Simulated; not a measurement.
# CaO (Fm-3m): Hf_Ca, q = 0, part 2 of 2

One charge state (0) of a substitutional impurity in CaO (Fm-3m), run in a cell of 54 host atoms with 1 Ca taken out and 1 Hf put in.

Plane-wave PAW DFT, r2SCAN; relaxation and single points of a defect supercell.

So far: The starting structure; Geometry, r2SCAN.

## 3. Levels and charges at this geometry

Level of this step: plane-wave PAW DFT, r2SCAN; single point of a neutral defect supercell on the structure relaxed with r2SCAN; PAW set soft_1.

The relaxed structure is kept and the sampling changed to a 2×2×2 shifted mesh. This run also reports how far each state near the gap is spread.

The sampling is now a 2×2×2 shifted mesh.

The input, q0.point/input.yaml:

```yaml
crystal:
  checkpoint: "../q0.relax.run"
  host: checkpoint
basis:
  ecutwfc: 500
  xc_grid: 2
hamiltonian:
  xc: r2scan
  pseudopotentials: { kind: paw, paw: { folder: soft_1 } }
kpoints:
  mp_grid: { grid: [2, 2, 2], shift: [0.5, 0.5, 0.5] }
scf:
  occupations: { method: fermi_dirac, width: 0.01 }
  max_iter: 60
output:
  forces: true
  eigenvalues: true
  charged_corrections:
    epsilon: 3.85
    static_epsilon: 16.67
    defect_position: [0.666667, 0.666667, 0.333333]
  eigenstates: { localisation: true }
  populations: true
  band_densities: [{ bands: [v1, v1] }, { bands: [c1, c1] }]
  write_density: true
  write_potential: true
  volumetric_format: npy
checkpoint:
  read: "../q0.relax.run"
  write: "../q0.point.run"
  compress: false
  write_wavefunctions: false
  write_every: 100000
```

Run with:

```bash
dft run input.yaml --threads 4 --pin off --max-ram 15073MiB --backend cpu --events-out ev --progress --plain --runs-dir out
```

Numbers of over 12 decimals in the logs are rounded to 6 here.

Log:

```text
[...]
crystal.checkpoint: the structure is that of <dir>, a `relax` run, at its step 9: its result, under r2scan at a charge of 0 e; 54 atoms read, 0 with a starting moment; crystal.structure_sha256 for this input is
[...]
Crystal: 54 atoms, lattice volume = 744.345 Å³
Basis set: ecut = 500 eV, 18883 PW (Γ), exchange–correlation on 150×150×150 points (8 copies of the dense FFT grid, shifted against one another)
Bands: 278, of which v1, the nominal top of the filled ones, is band 224 counted from 1 (223 counted from 0)
Symmetry: 1 space group operations
[...]
k-points: 4 of 8 (time reversal used)
[...]
Stability of the state it starts from, as read at its close in the unpolarized treatment: not read negative (Ritz values of 1 − χ₀K, real part plus size of imaginary part, from 1.0 to 1.8, by its mixing steps under no symmetry)
[...]
SCF iter   8: F=-78550.187532 eV  HF=-78550.187532 eV  |F-HF|=8.37e-9  |Δ(HF+E_count)|=   2.66e-7  Δρ=3.04e-6  dr2=5.06e-8  dr2_τ=5.11e-9  ethr=2.23e-11  ⟨swp⟩=22.8  Hψ=10179  notcnv=0
SCF 1 converged in 8 iterations: F = -78550.187532 eV  dr2 = 5.06e-8
[...]
SCF converged after 8 iterations
Free energy (F): -78550.187532 eV
[...]
Internal energy: -78550.185839 eV  (E = F + TS)
E sigma→0 (E₀):  -78550.186686 eV
Entropy (-TS):   -0.001693 eV (-0.031 meV/atom)
Fermi energy:    12.166850 eV
[...]
--- Forces (eV/Å), atoms counted from 1 ---
  atom   1  Ca    -0.07819857    -0.08583797    -0.00335531
  atom   2  O      0.01255444     0.01386119    -0.07291866
  [... 10 atoms left out ...]
  atom  13  Ca    -0.06016143     0.14789556     0.07340683
  [... 14 atoms left out ...]
  atom  28  O      0.10554734     0.11485989    -0.04175673
  [... 3 atoms left out ...]
  atom  32  O     -0.08620134     0.12229238     0.10174566
  [... 1 atom left out ...]
  atom  34  O     -0.13567311     0.08565346    -0.09621803
  [... 2 atoms left out ...]
  atom  37  Ca     0.14395648    -0.06306388     0.07133223
  [... 6 atoms left out ...]
  atom  44  O      0.13142627    -0.08754303     0.09102284
  [... 1 atom left out ...]
  atom  46  O      0.08614866    -0.12292956    -0.10766907
  [... 3 atoms left out ...]
  atom  50  O     -0.10324877    -0.11348600     0.03898025
  atom  51  Hf     0.00130919    -0.00410067    -0.00242140
  [... 1 atom left out ...]
  atom  53  Ca     0.05384424     0.04976557     0.17201528
  [... 1 atom left out ...]
  max |Σ_I F_I| component: 5.18e-2 eV/Å
--- Band table (eV) ---
[...]
[... further k-points left out ...]
--- Löwdin populations: 54 sites ---
  site symbol       q [e]
     0     Ca      8.3311
     1      O      7.3629
  [... 10 atoms left out ...]
    12     Ca      8.3270
  [... 14 atoms left out ...]
    27      O      7.1476
  [... 3 atoms left out ...]
    31      O      7.1592
  [... 1 atom left out ...]
    33      O      7.1601
  [... 2 atoms left out ...]
    36     Ca      8.3269
  [... 6 atoms left out ...]
    43      O      7.1599
  [... 1 atom left out ...]
    45      O      7.1592
  [... 3 atoms left out ...]
    49      O      7.1477
    50     Hf     24.9060
  [... 1 atom left out ...]
    52     Ca      8.3286
  [... 1 atom left out ...]
  spilling = 0.019993 (of n_electrons = 448.000000)
--- Band densities, each state counted as filled ---
  window                                       electrons  max residual (eV)  cut levels
  bands: [v1, v1]                               2.000000             2.6e-9           0
  bands: [c1, c1]                               2.000000             2.7e-4           0
```

Elapsed: 96 s, on 4 threads of Arm Neoverse V2, shared host; peak memory 4.9 GiB; 6.2 min of CPU time.

Under r2SCAN at a 2×2×2 shifted mesh the largest force component on this structure is 0.18 eV/Å, so it isn't at rest in these settings.

From eigenstates.tsv, first k-point; energies on the run's zero. The participation number counts the atoms that a state is spread over, of 54; bands count from 0.

| spin | band | energy (eV) | occupation | participation | largest share on | share |
| --- | --- | --- | --- | --- | --- | --- |
| both | 218 | 7.322 | 2.00 | 18.0 | O26 | 0.11 |
| both | 219 | 7.345 | 2.00 | 17.6 | O26 | 0.10 |
| both | 220 | 7.442 | 2.00 | 21.6 | O26 | 0.07 |
| both | 221 | 7.577 | 2.00 | 22.4 | O26 | 0.07 |
| both | 222 | 7.578 | 2.00 | 22.4 | O26 | 0.07 |
| both | 223 | 12.135 | 1.92 | 29.8 | Hf51 | 0.12 |
| both | 224 | 12.199 | 0.08 | 33.2 | Hf51 | 0.10 |
| both | 225 | 12.233 | 0.00 | 30.5 | Hf51 | 0.12 |
| both | 226 | 12.744 | 0.00 | 42.9 | Hf51 | 0.04 |
| both | 227 | 12.776 | 0.00 | 41.4 | Hf51 | 0.05 |
| both | 228 | 12.783 | 0.00 | 42.0 | Hf51 | 0.05 |

Under r2SCAN at the first k-point of a 2×2×2 shifted mesh, the highest filled state is spread over 30 of 54 atoms, and the lowest empty one, 0.06 eV above it, is spread over 33 of 54 atoms.

Löwdin populations of the atoms near the centre, and their excess over far atoms of the same element, which can also hold differences between inequivalent host sites (the log counts sites from 0):

| atom | distance from the centre (Å) | electrons | excess |
| --- | --- | --- | --- |
| Hf51 | 0.01 | 24.906 | - |
| O50 | 2.15 | 7.148 | -0.214 |
| O28 | 2.16 | 7.148 | -0.214 |
| O46 | 2.19 | 7.159 | -0.203 |
| O44 | 2.19 | 7.160 | -0.202 |
| O34 | 2.19 | 7.160 | -0.202 |
| O32 | 2.19 | 7.159 | -0.203 |
| Ca13 | 3.39 | 8.327 | -0.006 |

Smooth density of the highest filled band in the ac plane at fractional y = 0.667, through the centre, with atoms of Ca and Hf within 0.45 Å of it.

Values in units of 1e-2 Å⁻³, 13 rows by 16 columns, each cell a mean:
```
0.7 0.6 0.2 0.1 0.3 0.5 0.5 0.2 0.2 0.3 0.8 0.7 0.4 0.2 0.3 0.6
0.2 0.3 0.2 0.2 0.2 0.2 0.3 0.2 0.2 0.2 0.3 0.3 0.2 0.2 0.3 0.3
0.2 0.2 0.2 0.2 0.2 0.2 0.3 0.2 0.2 0.2 0.4 0.3 0.2 0.2 0.2 0.3
0.4 0.2 0.2 0.3 0.7 0.6 0.4 0.2 0.3 0.5 0.8 0.6 0.2 0.2 0.3 0.5
0.6 0.4 0.2 0.2 0.5 0.8 0.8 0.3 0.2 0.4 1.1 0.8 0.3 0.2 0.2 0.4
0.4 0.3 0.2 0.2 0.3 0.4 0.4 0.3 0.4 0.4 0.6 0.5 0.3 0.2 0.2 0.2
0.2 0.2 0.2 0.2 0.3 0.2 0.2 0.2 0.6 1.6 1.3 0.4 0.2 0.2 0.2 0.2
0.4 0.2 0.2 0.2 0.5 0.6 0.2 0.3 0.8 2.8 4.5 1.6 0.4 0.2 0.3 0.6
0.7 0.4 0.2 0.2 0.5 0.8 0.7 0.3 0.6 2.2 2.5 2.4 1.5 0.4 0.4 0.8
0.7 0.4 0.2 0.2 0.3 0.6 0.6 0.2 0.2 0.7 2.8 4.5 1.8 0.5 0.2 0.4
0.3 0.3 0.2 0.2 0.2 0.2 0.3 0.2 0.1 0.2 0.7 1.9 1.3 0.4 0.2 0.2
0.3 0.2 0.2 0.2 0.3 0.3 0.2 0.2 0.2 0.3 0.5 0.5 0.5 0.3 0.4 0.4
0.7 0.3 0.2 0.2 0.5 0.6 0.3 0.2 0.2 0.5 1.0 0.9 0.3 0.2 0.5 0.9
```
Columns run along a (10.2 Å), rows up along c (10.2 Å). Atoms in or near the plane, at fractional coordinates: Ca at (0.00, 0.00), Ca at (0.00, 0.33), Ca at (0.00, 0.67), Ca at (0.33, 0.00), Ca at (0.33, 0.33), Ca at (0.33, 0.67), Ca at (0.67, 0.00), Hf at (0.67, 0.33), Ca at (0.66, 0.67).

Smooth density of the lowest empty band in the ac plane at fractional y = 0.667, through the centre, with atoms of Ca and Hf within 0.45 Å of it.

Ten steps, logarithmic in the rise over the least value, from '0' (0.03 × 1e-2 Å⁻³) to '9' (8.90 × 1e-2 Å⁻³), each cell a mean:
```
44310011333331111355554332344
44321001133321111245444433334
22221111112221111223322333322
11111111112222111122221122222
11111112112222221123221111222
21100123333333333334321111233
32110013444433334555531111233
33211112444432223555542111233
33321123445421112356554321233
33222222344542112345544332222
22211222222333333444322333221
11111122222223445655311223322
11110123322224567787520012332
32111013442224578999731001344
43321112454434579999742100245
54422223455543458988776432355
54322223444431124568899753345
45311112234421001379999864323
33321011123432100258987754322
22321101112233210135676543321
22222111111223332134454433322
33222212322222333344433222343
44322222333222234556532111345
44321112333321123455542212234
```
Columns run along a (10.2 Å), rows up along c (10.2 Å). Atoms in or near the plane, at fractional coordinates: Ca at (0.00, 0.00), Ca at (0.00, 0.33), Ca at (0.00, 0.67), Ca at (0.33, 0.00), Ca at (0.33, 0.33), Ca at (0.33, 0.67), Ca at (0.67, 0.00), Hf at (0.67, 0.33), Ca at (0.66, 0.67).

Valence density in the ac plane at fractional y = 0.667, through the centre, with atoms of Ca and Hf within 0.45 Å of it. It is the smooth field of the valence electrons, not physical close to the nuclei.

Ten steps, logarithmic in the rise over the least value, from '0' (0 e/Å³) to '9' (47 e/Å³), each cell a mean:
```
55310001355420000145542000024
33210000023320000013331000002
01100000000100000000110000000
00000000000000000000000000000
00000000000000000000000000000
10000001221000001221000000122
42000002443100001344310000244
54200002455410001355530000145
55310000355420000145541000024
33210000023320000013331000001
01000000000100000000110000000
00000000000000000000000000000
00000000000000000000000000000
10000001220000001232000000122
42000013443100001577410000244
54200002455310001589841000145
55310001355420000268862000024
33210000023320000024542000001
01100000000100000000111000000
00000000000000000000000000000
00000000000000000000000000000
10000001210000000121000000122
42000002443100001344310000244
54200002455410000355530000145
```
Columns run along a (10.2 Å), rows up along c (10.2 Å). Atoms in or near the plane, at fractional coordinates: Ca at (0.00, 0.00), Ca at (0.00, 0.33), Ca at (0.00, 0.67), Ca at (0.33, 0.00), Ca at (0.33, 0.33), Ca at (0.33, 0.67), Ca at (0.67, 0.00), Hf at (0.67, 0.33), Ca at (0.66, 0.67).

From the caveats of place-levels on the r2SCAN run of this state at a 2×2×2 shifted mesh, each cut to its opening words:

- charge 0: its alignment with the host at atomic sites is doubtful: the cell is too small to show whether the defect's potential has decayed: take a larger one

## 4. Results

| Property | Result |
| --- | --- |
| charge | 0 |
| total moment | none, the run has no spin polarisation |
| energy gained in the first finished relaxation of this state as set up | 1.51 eV, from the randomly displaced start |
| largest displacement from the ideal sites | 0.24 Å |
| neighbours of Hf51 | O 2.16, O 2.16, O 2.19, O 2.19, O 2.19, O 2.19 Å |
| move of Hf51 off its site | 0.00 Å |
| highest filled state at the first k-point | spread over 30 of 54 atoms |
| lowest empty state at the first k-point | 0.06 eV above it, spread over 33 of 54 atoms |

In words: At charge 0 the cell relaxes by 1.51 eV from its start (a figure that depends in part on that start) in its first finished relaxation; after the last one (r2SCAN) atoms stand up to 0.24 Å from the ideal sites; at the first k-point the highest filled state is spread over 30 of 54 atoms and the lowest empty one lies 0.06 eV above it. place-levels (r2SCAN) holds charge 0 at 0 μB (lowest) and 2 μB (0.26 eV over the lowest), and puts (+1/0) at 4.21 eV and (0/−1) at 4.26 eV (with band filling) above the valence top, with a gap of 4.20 eV. The energy fell by 1.507 eV from the randomly displaced start; against the sites as typed, O28 ends farthest off, by 0.24 Å, once the mean shift is taken out. Limits: r2SCAN makes the gap too small and tends to spread out bound carriers; spin–orbit coupling, which can matter with heavy atoms, is left out; force components of up to 0.18 eV/Å remain in a run at the final settings.

[Logs are printed without paths, hosts, clocks, repeated set-up lines and the standing remarks that a program may print on its own settings, such as how far it seeks lower states.]

[Hosts, paths, dates, database ids (printed as entryN), source tags and the programs' standing remarks are cut or masked in the printed files.]

[A defect's name tells the site on which it was built; relaxed atoms can leave that site.]

[For some hosts the program warned that the k-mesh of the response run may be too coarse for force constants and the static dielectric constant; such warnings are not shown here.]
